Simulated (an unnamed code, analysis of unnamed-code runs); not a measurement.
## Where Ti_i (tetrahedral) puts its levels in the gap of Si (Fd-3m)

Wanted: the transition levels of a interstitial in Si (Fd-3m), from a cell of 64 host atoms with 1 Ti put in.

Method: place-levels on PBE runs: charge-transition levels and formation energies with image-charge correction and potential alignment at the atomic sites, in the unnamed code.

**What experiment says.**

For Si, diamond cubic (unstructured n-type silicon wafer, reference for black silicon, 300 K), “Enhanced near-infrared absorber: two-step fabricated structured black silicon and its device application” (2018, pmc:6179974) gives, by absorptance spectroscopy with Tauc analysis: band gap (indirect optical gap from Tauc plot of Kubelka-Munk function) 1.12 eV [Extrapolated Tauc tangent of Kubelka-Munk function at room temperature; phonon-assisted …].

### 1. Starting point

The cell holds 65 atoms: 64 Si and 1 Ti. Cell: a = 10.940 Å, b = 10.940 Å, c = 10.940 Å, α = 90.0°, β = 90.0°, γ = 90.0°. It derives from Si (space group Fd-3m). Nearest the centre at fractional (0.500, 0.500, 0.750): Ti65 at 0.00 Å, Si31 at 2.37 Å, Si46 at 2.37 Å, Si61 at 2.37 Å, Si16 at 2.37 Å, Si49 at 2.73 Å, Si27 at 2.73 Å, Si42 at 2.73 Å.

Known beforehand: the electronic dielectric constant, 12.98, and the static one, 12.98, from a response run on this crystal (DFPT, PBE) at that run's own cell.

The cell's shortest repeat is 10.9 Å.

### 2. Charge states

A transition level is the Fermi level at which two charge states cost the same, so each charge needs its own total energy, at its own relaxed structure.

Random displacements of about 0.05 Å break the site symmetry at the start, so that the relaxation can reach a distorted minimum if there is one. Forces are taken at the zone centre alone. The cell holds 1 electron fewer than the neutral one, with a uniform background that keeps it neutral on the whole. The electron count is odd, so at least one spin is unpaired; this run locks the moment at 1 μB.

The sampling was tested on the host first: at the k-points planned (1x1x1 Gamma-centred) its energy lies 0.104 eV an atom from the dense-mesh value, so the final energies take a denser sampling.

One of the inputs; charge, spin and start change from state to state.

Input file qp1_M1.relax_smeared/input.yaml:

```yaml
crystal:
  lattice:
    - [10.93964194, 0.0, 0.0]
    - [0.0, 10.93964194, 0.0]
    - [0.0, 0.0, 10.93964194]
  atoms:
    - { symbol: Si, position: [0.0, 0.0, 0.0] }
    - { symbol: Si, position: [0.0, 0.25, 0.25] }
[... 5 atom lines left out ...]
    - { symbol: Si, position: [0.375, 0.375, 0.125] }
[... 5 atom lines left out ...]
    - { symbol: Si, position: [0.125, 0.375, 0.875] }
    - { symbol: Si, position: [0.375, 0.125, 0.875] }
    - { symbol: Si, position: [0.375, 0.375, 0.625] }
[... 10 atom lines left out ...]
    - { symbol: Si, position: [0.25, 0.5, 0.75] }
[... 1 atom line left out ...]
    - { symbol: Si, position: [0.125, 0.625, 0.625] }
[... 1 atom line left out ...]
    - { symbol: Si, position: [0.375, 0.625, 0.875] }
[... 10 atom lines left out ...]
    - { symbol: Si, position: [0.5, 0.25, 0.75] }
[... 2 atom lines left out ...]
    - { symbol: Si, position: [0.625, 0.125, 0.625] }
    - { symbol: Si, position: [0.625, 0.375, 0.875] }
[... 1 atom line left out ...]
    - { symbol: Si, position: [0.875, 0.375, 0.625] }
    - { symbol: Si, position: [0.5, 0.5, 0.0] }
[... 3 atom lines left out ...]
    - { symbol: Si, position: [0.625, 0.625, 0.125] }
[... 3 atom lines left out ...]
    - { symbol: Si, position: [0.5, 0.5, 0.5] }
    - { symbol: Si, position: [0.5, 0.75, 0.75] }
    - { symbol: Si, position: [0.75, 0.5, 0.75] }
[... 1 atom line left out ...]
    - { symbol: Si, position: [0.625, 0.625, 0.625] }
    - { symbol: Si, position: [0.625, 0.875, 0.875] }
    - { symbol: Si, position: [0.875, 0.625, 0.875] }
[... 1 atom line left out ...]
    - { symbol: Ti, position: [0.5, 0.5, 0.750332], spin: 1.0 }
  host:
    repeats: [2, 2, 2]
    atoms:
      - { symbol: Si, position: [0.0, 0.0, 0.0] }
      - { symbol: Si, position: [0.0, 0.5, 0.5] }
      # ... 6 more atoms of the perfect host
total_charge: 1
basis:
  ecutwfc: 420
  xc_grid: 2
hamiltonian:
  xc: pbe
kpoints:
  mp_grid: { grid: [1, 1, 1] }
magnetization:
  spin_polarized: true
  initial_magnetization: 1
  spin_locking: { lock_magnetization: hard }
scf:
  occupations: { method: fermi_dirac, width: 0.01 }
  max_iter: 80
output:
  forces: true
  charged_corrections:
    epsilon: 12.98
    static_epsilon: 12.98
    defect_position: [0.5, 0.5, 0.750332]
relax:
  f_tol: 0.01
  max_steps: 80
  random_displacement: { amplitude: 0.05, seed: 682 }
checkpoint:
  write: "../qp1_M1.relax_smeared.run"
  compress: false
  write_wavefunctions: true
  write_every: 100000
```

Run with:

```sh
dft run input.yaml --threads 4 --pin off --max-ram 8478MiB --backend cpu --events-out ev --progress --plain --runs-dir out
```

Defect states can disperse in a cell of this size, so the energy is taken again at a 2×2×2 shifted mesh, on the relaxed structure.

The run of this state that the levels use, under PBE:

Input file qp1_M1.point/input.yaml:

```yaml
crystal:
  checkpoint: "../qp1_M1.relax_smeared.run"
  host: checkpoint
total_charge: 1
basis:
  ecutwfc: 420
  xc_grid: 2
hamiltonian:
  xc: pbe
kpoints:
  mp_grid: { grid: [2, 2, 2], shift: [0.5, 0.5, 0.5] }
magnetization:
  spin_polarized: true
  initial_magnetization: 1
  spin_locking: { lock_magnetization: hard }
scf:
  occupations: { method: fermi_dirac, width: 0.01 }
  max_iter: 80
output:
  forces: true
  eigenvalues: true
  charged_corrections:
    epsilon: 12.98
    static_epsilon: 12.98
    defect_position: [0.5, 0.5, 0.750332]
  eigenstates: { localisation: true }
  populations: true
  efg: {}
checkpoint:
  read: "../qp1_M1.relax_smeared.run"
  write: "../qp1_M1.point.run"
  compress: false
  write_wavefunctions: false
  write_every: 100000
```

Relaxations under PBE at the zone centre alone; times on 4 threads of Arm Neoverse V2, shared host:

```csv
charge,moment (μB),occupations,outcome,steps,largest displacement against the far atoms (Å),time
0,0,fermi-dirac,converged,10,0.15,78 s
+1,1,fermi-dirac,converged,6,0.09,2.5 min
0,2,fermi-dirac,converged,7,0.10,2.3 min
```

Single points under PBE at a 2×2×2 shifted mesh; times on 4 threads of Arm Neoverse V2, shared host:

```csv
charge,moment (μB),occupations,outcome,time
0,0,fermi-dirac,converged,1.7 min
+1,1,fermi-dirac,converged,4.9 min
0,2,fermi-dirac,converged,4.2 min
```

Distances (Å) from Ti65 to the nearest atoms after relaxation with PBE:

```csv
charge,moment (μB),1.,2.,3.,4.,5.,6.
0,0,Si 2.44,Si 2.44,Si 2.45,Si 2.50,Si 2.71,Si 2.71
0,2,Si 2.43,Si 2.46,Si 2.46,Si 2.46,Si 2.74,Si 2.74
+1,1,Si 2.46,Si 2.46,Si 2.46,Si 2.46,Si 2.78,Si 2.78
```

### 3. Placing the levels, PBE

A charged cell interacts with its images and the background, and its potential has another zero than the host's. place-levels removes the first by a point-charge model, screened by the static dielectric constant since the ions have relaxed around the charge, and the second by comparing potentials at atoms far from the defect.

The host is a run of the defect-free crystal in the same cutoffs, grids and k-points, so that basis and sampling errors cancel in part in the differences. Its band edges come from a run of the primitive cell that searches the zone for them. Chemical potentials are energies per atom of Ti (hcp), run with the same functional and cutoff.

Input file levels.point.yaml:

```yaml
host:
  run: host.point.run
  levels_from: { run: edges.point.run }
states: [q0.point.run, qp1_M1.point.run, q0_M2.point.run]
geometry_from:
  q0.point.run: q0.relax_smeared.run
  qp1_M1.point.run: qp1_M1.relax_smeared.run
  q0_M2.point.run: q0_M2.relax_smeared.run
chemical_potentials:
  Ti:
    energy: -2499.666776
    dataset: "<sha256 of the dataset>"
epsilon: 12.98
static_epsilon: 12.98
vertical:
  - { from: qp1_M1.point.run, to: qp1_M1.point_neutral.run }
```

Run with:

```sh
dft place-levels levels.point.yaml -- --threads 4 --pin off --max-ram 8478MiB
```

Numbers of over 12 decimals in the logs are rounded to 6 here.

Output:

```text
[... repeated set-up lines and file paths are left out, and long positions are rounded to six places ...]
(+1/0) 0.313 eV above the valence edge, 0.295 eV under the conduction edge
formation energy of charge +1: +1.064 eV with the Fermi level at the valence edge
formation energy of charge 0: +1.377 eV with the Fermi level at the valence edge
vertical +1 to 0: no energy, since no alignment is typed
  the change from vertical[0].from (qp1_M1.point.run) to vertical[0].to (qp1_M1.point_neutral.run): by its potential at epsilon 12.98 it stands at 0.505 0.505 0.744, with an rms radius of about 4.7 Å (2.7 2.7 2.7 Å across the planes of the cell's vectors); [...]
  edges by pbe of host.levels_from (edges.point.run), its mesh sampled to repeats of 34.81 Å (the valence edge +0.283 eV and the conduction edge -0.321 eV from those of the host's own run), gap 0.609 eV; the host is sampled to repeats of 30.94 Å
  the defect's cells are sampled to repeats of 30.94 Å, like sampling
  charge +1: -43196.3737 eV with its correction of +0.343 eV, at epsilon 12.98, aligned at sites: +0.1987 eV, mean over 34 atomic sites at or beyond 5.47 Å from the defect at [0.5000, 0.5000, 0.7503], with +0.000000 for the charge's moments and without [...]
  charge 0: +0.000 eV for its dipole among its images, +0.002 omitted
  charge 0: states[0] (q0.point.run) stands 0.125 eV higher, with a moment of 0.00 μB against 2.00
  states[0] (q0.point.run): levels filled in part (TS 0.011 eV): its energy is of no whole electron's
  of states[1] (qp1_M1.point.run): it parts from the run at its places by a charge that spreads by about 2.7 Å along one vector (1.9 Å or more is wide), by its potential at epsilon 12.98, taken for that of held ions (one typed too small widens it), where the [...]
  of vertical[0].from (qp1_M1.point.run): it parts from the run at its places by a charge that spreads by about 2.7 Å along one vector (1.9 Å or more is wide), by its potential at epsilon 12.98, taken for that of held ions (one typed too small widens it), [...]
  vertical[0].to (qp1_M1.point_neutral.run): levels filled in part (TS 0.028 eV): its energy is of no whole electron's
```

It took 0.38 s on 4 threads of Arm Neoverse V2, shared host.

Levels between the charges placed, in eV above the valence top:

```csv
,gap (eV),(+1/0)
PBE,0.61,0.31
```

Corrections by state:

```csv
charge,moment (μB),image terms and alignment (eV),band filling (eV),ε used,"over the lowest of its charge, as the program ranks them, band filling apart (eV)"
+1,1.0,0.343,-,12.98,0.000
0,2.0,0.000,-,-,0.000
0,0.0,0.000,-,-,0.125
```

The charged structures listed were also run neutral, and place-levels reads from each pair, by the potential or the spins, how wide the charge is by which they differ; that can be the carrier of either run.

```csv
charge,rms radius (Å),spread where it is widest against the cell (Å),wide from (Å),reading
+1,4.7,2.71,1.89,wide
```

The neutral runs of these pairs need not share the spin of the lowest neutral state, and very wide values only mean spread over the cell.

From the program's caveats on the states, each cut to its opening words:

- charge +1 (1 μB): it parts from the run at its places by a charge that spreads by about 2.7 Å along one vector (1.9 Å or more is wide), by its potential at epsilon 12.98, taken [...]

Chemical potentials of the elements' reference phases, run alike. Formation energies (elemental references), with the Fermi level at the valence top and at the conduction bottom (gap 0.61 eV):

```csv
charge,at valence top (eV),at conduction bottom (eV),correction included (eV)
+1,1.06,1.67,0.34
0,1.38,1.38,0.00
```

```csv
Fermi level (eV),lowest formation energy (eV)
0.00,1.06
0.06,1.12
0.11,1.17
0.17,1.23
0.22,1.29
0.28,1.34
0.33,1.38
0.39,1.38
0.44,1.38
0.50,1.38
0.55,1.38
0.61,1.38
```

### 4. Results

```yaml
gap_of_the_host: 0.61 eV (PBE)
level_plus_1_over_0: 0.31 eV above the valence top
lowest_of_the_charges_placed_just_above_the_valence_top_0p02_ev: +1
lowest_of_the_charges_placed_just_below_the_conduction_bottom_0p02_ev: 0
lowest_formation_energy_at_mid_gap_of_the_charges_run_elemental_references: 1.37 eV
```

In words: Of the charges placed (0 and +1), the lowest changes at 0.31 eV (+1/0) above the valence top, in a gap of 0.61 eV. (+1/0) lies nearer to a band edge than the share of the finite-size correction in it (0.34 eV), and that correction holds for a localised charge alone. Charges above +1 and below 0 were not placed, so these runs say nothing of levels that involve them. States placed: +1 at 1 μB; 0 at 2 μB and 0 μB. Other spin states or structures, where not listed, weren't placed. Ti is taken at its element; compounds, which aren't counted here, bound the chemical potentials and would shift these formation energies. What this leaves open: PBE makes the gap too small and tends to spread out bound carriers; force components of up to 0.22 eV/Å remain in a run at the final settings.

Comparison with the measured values:

```
                             quantity  measured              PBE
band gap (least gap of the host) (eV)      1.12  0.61 (-0.51 eV)
```

Measured values from pmc:6179974 (2018).

Verdict: The band gap is off by -0.51 eV: a clear miss. Local and semilocal functionals usually give gaps below the measured ones. An optical gap can lie under the band gap by the exciton's binding. Zero-point and thermal motion shift the measured gap.

[Logs are printed without paths, hosts, clocks, repeated set-up lines and the standing remarks that a program may print on its own settings, such as how far it seeks lower states.]

[Hosts, paths, dates, database ids (printed as entryN), source tags and the programs' standing remarks are cut or masked in the printed files.]

[Where a table of states has a column of steps, it counts the stored structures, which are thinned; the runs took as many ionic steps or more.]

[A defect's name tells the site on which it was built; relaxed atoms can leave that site.]

[For some hosts the program warned that the k-mesh of the response run may be too coarse for force constants and the static dielectric constant; such warnings are not shown here.]
